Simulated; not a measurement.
# Li_Al in Al2O3 (R-3c), charge +1, part 2 of 2

How does the lattice of Al2O3 (R-3c) respond to Li_Al at charge +1, and which states lie at the filling edge? The model is a cell of 80 host atoms with 1 Al taken out and 1 Li put in.

Plane-wave PAW DFT, PBEsol; relaxation and single points of a defect supercell at fixed charge in a uniform background.

So far: The starting structure; Geometry, PBEsol.

## Step 3: Single point

Level of this step: plane-wave PAW DFT, PBEsol; single point of a charged defect supercell on the structure relaxed with PBEsol; PAW set soft_1.

Defect states can disperse in a cell of this size, so the energy is taken again at a 2×2×2 shifted mesh, on the relaxed structure. This run also reports how far each state near the gap is spread, and the spin density at the nuclei.

The sampling is now a 2×2×2 shifted mesh.

qp1_M1.point/input.yaml

```yaml
crystal:
  checkpoint: "../qp1_M1.relax.run"
  host: checkpoint
total_charge: 1
basis:
  ecutwfc: 420
  xc_grid: 2
hamiltonian:
  xc: pbesol
  pseudopotentials: { kind: paw, paw: { folder: soft_1 }, xc_functional: pbe }
kpoints:
  mp_grid: { grid: [2, 2, 2], shift: [0.5, 0.5, 0.5] }
magnetization:
  spin_polarized: true
  initial_magnetization: 1
  spin_locking: { lock_magnetization: hard }
scf:
  occupations: { method: fermi_dirac, width: 0.01 }
  max_iter: 60
output:
  forces: true
  eigenvalues: true
  charged_corrections:
    epsilon: [3.29, 3.29, 3.26]
    static_epsilon: [9.66, 9.66, 11.75]
    defect_position: [0.426023, 0.426023, 0.426023]
  eigenstates: { localisation: true }
  populations: true
  efg: {}
checkpoint:
  read: "../qp1_M1.relax.run"
  write: "../qp1_M1.point.run"
  compress: false
  write_wavefunctions: false
  write_every: 100000
```

Started as:

```console
dft run input.yaml --threads 4 --pin off --max-ram 7536MiB --backend cpu --events-out ev --progress --plain --runs-dir out
```

Numbers of over 12 decimals in the logs are rounded to 6 here.

What it wrote:

```text
[...]
crystal.checkpoint: the structure is that of <dir>, a `relax` run, at its step 9: its result, under pbesol at a charge of 1 e; 80 atoms read, 0 with a starting moment; crystal.structure_sha256 for this input is
[...]
Crystal: 80 atoms, lattice volume = 684.717 Å³
Basis set: ecut = 420 eV, 13355 PW (Γ), exchange–correlation on 144×144×144 points (8 copies of the dense FFT grid, shifted against one another)
Bands: 272, of which v1, the nominal top of the filled ones, is band 192 counted from 1 (191 counted from 0)
Symmetry: 1 space group operations
[...]
k-points: 4 of 8 (time reversal used)
[...]
Stability of the state it starts from, as read at its close in the collinear treatment: not read negative (Ritz values of 1 − χ₀K, real part plus size of imaginary part, from 0.33 to 0.45, by its mixing steps under no symmetry); [...]
Starting moments: Σ|m| = 1 μB on 80 of 80 sites; this step starts from the density that it was given
[...]
iter 1 solved again at ethr=2.30e-5 eV; its pass at ethr=3.10e-3 eV (dr2=8.79e-2 eV) is discarded
[...]
SCF iter  26: F=-43509.634613 eV  HF=-43509.634613 eV  |F-HF|=4.66e-10  |Δ(HF+E_count)|=   2.12e-9  Δρ=5.01e-7 (↑5.01e-7 ↓4.44e-7)  dr2=1.35e-9  dr2_m=1.02e-9  M=1.000 μB ∫|m|=2.022 μB  ethr=5.97e-12  ⟨swp⟩=3.0  Hψ=3819  notcnv=0
SCF 1 converged in 26 iterations: F = -43509.634613 eV  dr2 = 1.35e-9
[...]
SCF converged after 26 iterations
[...]
Magnetization: 1.0000 μB (192.0000 up, 191.0000 down)
Absolute magnetization: 2.0334 μB (∫|ρ↑−ρ↓|, with the PAW one-centre terms)
[...]
Per-site moments (μB) at R_I (Å): [(-0.00177565, 0.778435), (-0.00160323, 0.793418), (-7.910695638296196e-5, 0.767823), [... 77 left out ...]
Free energy (F): -43509.634613 eV
[...]
Internal energy: -43509.626616 eV  (E = F + TS)
E sigma→0 (E₀):  -43509.630615 eV
Entropy (-TS):   -0.007997 eV (-0.100 meV/atom)
Fermi energy:    7.321111 (↑ 7.321111, ↓ 7.304869) eV
[...]
--- Forces (eV/Å), atoms counted from 1 ---
  atom   1  Al     0.04529162    -0.00999248     0.03714662
  atom   2  Li    -0.05010426     0.01007832     0.05248183
  [... 15 atoms left out ...]
  atom  18  O      0.05455156    -0.04457031    -0.03568495
  [... 1 atom left out ...]
  atom  20  O      0.08273965    -0.01998787     0.03793813
  [... 4 atoms left out ...]
  atom  25  O     -0.03105645     0.00905589    -0.02897572
  atom  26  O      0.07336867    -0.05007536    -0.02701346
  [... 6 atoms left out ...]
  atom  33  Al     0.01858959    -0.05307450     0.05987538
  [... 13 atoms left out ...]
  atom  47  O      0.03841024     0.02193595    -0.04460291
  [... 1 atom left out ...]
  atom  49  O     -0.02639452    -0.00810796     0.03643448
  [... 3 atoms left out ...]
  atom  53  Al     0.02756690     0.06514230     0.01578607
  [... 27 atoms left out ...]
  max |Σ_I F_I| component: 3.85e-6 eV/Å
--- PAW observables at the nuclei: V_zz in 10²¹ V/m², potentials from the cell's mean, atoms counted from 1 ---
  atom   1  Al V_zz =    +0.402010   η = 0.0824   by run symmetry: allowed
            electrostatic potential = -1231.397604 V   contact ρ = 10081.474632 e/Å³   contact ρ_s (e/Å³): all electrons -0.092211, valence -0.093756
  atom   2  Li V_zz =    +0.055376   η = 0.8081   by run symmetry: allowed
[...]
atom  18  O  V_zz =    -2.337426   η = 0.8390   by run symmetry: allowed
[...]
atom  20  O  V_zz =    -2.260169   η = 0.8070   by run symmetry: allowed
[...]
atom  25  O  V_zz =    +2.994431   η = 0.9702   by run symmetry: allowed
[...]
atom  26  O  V_zz =    +4.157782   η = 0.6605   by run symmetry: allowed
[...]
atom  33  Al V_zz =    +0.401122   η = 0.9540   by run symmetry: allowed
[...]
atom  47  O  V_zz =    -2.389958   η = 0.7577   by run symmetry: allowed
[...]
atom  49  O  V_zz =    -2.518000   η = 0.8730   by run symmetry: allowed
[...]
atom  53  Al V_zz =    +0.388497   η = 0.8702   by run symmetry: allowed
[...]
F Makov-Payne    = n/a  (the rows are of the electrons' constant alone; dft place-levels tells what screens the charge)
[...]
--- Band table (eV; the first three rows and the last of 8) ---
[...]
[... further k-points left out ...]
--- Löwdin populations: 80 sites ---
  site symbol       q [e]    m [muB]
     0     Al      1.7648    -0.0117
     1     Li      2.1667    -0.0006
  [... 15 atoms left out ...]
    17      O      6.6987     0.2471
  [... 1 atom left out ...]
    19      O      6.7465    -0.0645
  [... 4 atoms left out ...]
    24      O      6.6908     0.2653
    25      O      6.7116    -0.2129
  [... 6 atoms left out ...]
    32     Al      1.7544    -0.0045
  [... 13 atoms left out ...]
    46      O      6.7037     0.2420
  [... 1 atom left out ...]
    48      O      6.7515     0.0919
  [... 3 atoms left out ...]
    52     Al      1.7563    -0.0067
  [... 27 atoms left out ...]
  spilling = 0.007741 (of n_electrons = 383.000000)
```

It took 4.2 min on 4 threads of Arm Neoverse V1, shared host; peak memory 3.9 GiB.

Under PBEsol at a 2×2×2 shifted mesh the largest force component on this structure is 0.17 eV/Å, so it isn't at rest in these settings.

States next to the filling edge at the first k-point, on the run's own zero (eigenstates.tsv). The participation number counts the atoms that a state is spread over, of 80; bands count from 0.

```tsv
spin	band	energy (eV)	occupation	participation	largest share on	share
down	185	7.042	1.00	43.3	O60	0.04
down	186	7.074	1.00	36.8	O20	0.08
down	187	7.104	1.00	35.2	O49	0.09
down	188	7.222	1.00	22.8	O47	0.14
down	189	7.238	1.00	18.7	O25	0.16
down	190	7.287	0.86	21.7	O49	0.13
down	191	7.362	0.00	22.4	O25	0.13
down	192	7.413	0.00	17.3	O47	0.12
down	193	13.772	0.00	78.5	O68	0.02
down	194	15.235	0.00	78.1	O15	0.02
down	195	16.260	0.00	66.0	Al12	0.02
up	186	7.037	1.00	46.0	O49	0.04
up	187	7.049	1.00	40.7	O17	0.05
up	188	7.072	1.00	40.3	O49	0.06
up	189	7.135	1.00	34.8	O20	0.08
up	190	7.154	1.00	41.8	O47	0.05
up	191	7.322	0.49	17.4	O49	0.16
up	192	7.417	0.00	9.5	O26	0.24
up	193	13.758	0.00	78.5	O68	0.01
up	194	15.219	0.00	78.2	O48	0.02
up	195	16.247	0.00	66.0	Al42	0.02
up	196	16.427	0.00	59.0	O16	0.03
```

Valence electrons by atom (Löwdin), nearest atoms first, with the excess over far atoms of the same element, which can also hold differences between inequivalent host sites (the log counts sites from 0):

```tsv
atom	distance from the centre (Å)	electrons	excess
Li2	0.10	2.167	-
O20	1.97	6.746	-0.009
O49	1.98	6.751	-0.004
O26	2.00	6.712	-0.043
O18	2.08	6.699	-0.056
O47	2.08	6.704	-0.051
O25	2.09	6.691	-0.064
Al1	2.61	1.765	0.028
```

The largest moments in the atoms' spheres: O25 0.21, O18 0.20, O47 0.19, O26 -0.17, O79 -0.08, O66 0.07 μB.

Isotropic hyperfine couplings from the contact spin densities (Fermi contact term with core polarisation, no dipolar part), the largest:

```tsv
atom	isotope	distance from the centre (Å)	contact spin density (e/Å³)	A (MHz)
Al1	27Al	2.61	-0.0922	-15.9
Al24	27Al	3.53	-0.0715	-12.3
Al44	27Al	3.53	-0.0679	-11.7
Al14	27Al	3.53	-0.0654	-11.3
O25	17O	2.09	0.113	-10.1
Al53	27Al	2.75	-0.0544	-9.4
O47	17O	2.08	0.102	-9.1
O18	17O	2.08	0.0958	-8.6
Al64	27Al	3.52	0.0410	7.1
Al21	27Al	3.25	0.0402	6.9
```

From the caveats of place-levels on the PBEsol run of this state at a 2×2×2 shifted mesh, each cut to its opening words:

- charge +1 (1 μB): it parts from the run at its places by a charge that spreads by about 2.5 Å along one vector (1.4 Å or more is wide), by its potential at epsilon [3.29, 3.29, [...]
- charge +1 (1 μB): its displacements don't fall off away from the defect: farther atoms stand 0.013 Å off the host's places
- charge +1 (1 μB): its moments are held at its close (magnetization.spin_locking), by a field of 0.008 eV a Bohr magneton, and its energy and levels are of the state that this [...]

## Step 4: Outcome

* charge: +1
* total moment: 1.00 μB, locked in the input
* energy over the lowest state of this charge, uncorrected: 0.05 eV
* energy gained in the first finished relaxation of this state as set up: 2.38 eV, from the randomly displaced start
* largest displacement from the ideal sites: 0.14 Å
* neighbours of Li2: O 1.92, O 1.94, O 1.97, O 2.14, O 2.14, O 2.17 Å
* move of Li2 off its site: 0.09 Å
* states at the filling edge: filled in part
* largest moment in an atom's sphere: 0.21 μB on O25; 2 others come within a tenth of that

What this shows: At charge +1 the cell relaxes by 2.38 eV from its start (a figure that depends in part on that start) in its first finished relaxation; after the last one (PBEsol) atoms stand up to 0.14 Å from the ideal sites. place-levels (PBEsol) holds charge +1 at 3 μB (lowest) and 1 μB (0.05 eV over the lowest), and puts (+1/0) at 0.00 eV (with band filling) above the valence top, with a gap of 6.04 eV. Another run of this charge, with another spin or start, lies 0.05 eV lower under PBEsol at a 2×2×2 shifted mesh, a margin that sampling or further relaxation can turn. The energy fell by 2.380 eV from the randomly displaced start; against the sites as typed, O26 ends farthest off, by 0.14 Å, once the mean shift is taken out. Under PBEsol at a 2×2×2 shifted mesh, some levels at the filling edge are filled in part, under a smearing of 0.01 eV. What this leaves open: PBEsol makes the gap too small and tends to spread out bound carriers; force components of up to 0.17 eV/Å remain in a run at the final settings.

[Logs are printed without paths, hosts, clocks, repeated set-up lines and the standing remarks that a program may print on its own settings, such as how far it seeks lower states.]

[Hosts, paths, dates, database ids (printed as entryN), source tags and the programs' standing remarks are cut or masked in the printed files.]

[A defect's name tells the site on which it was built; relaxed atoms can leave that site.]

[For some hosts the program warned that the k-mesh of the response run may be too coarse for force constants and the static dielectric constant; such warnings are not shown here.]
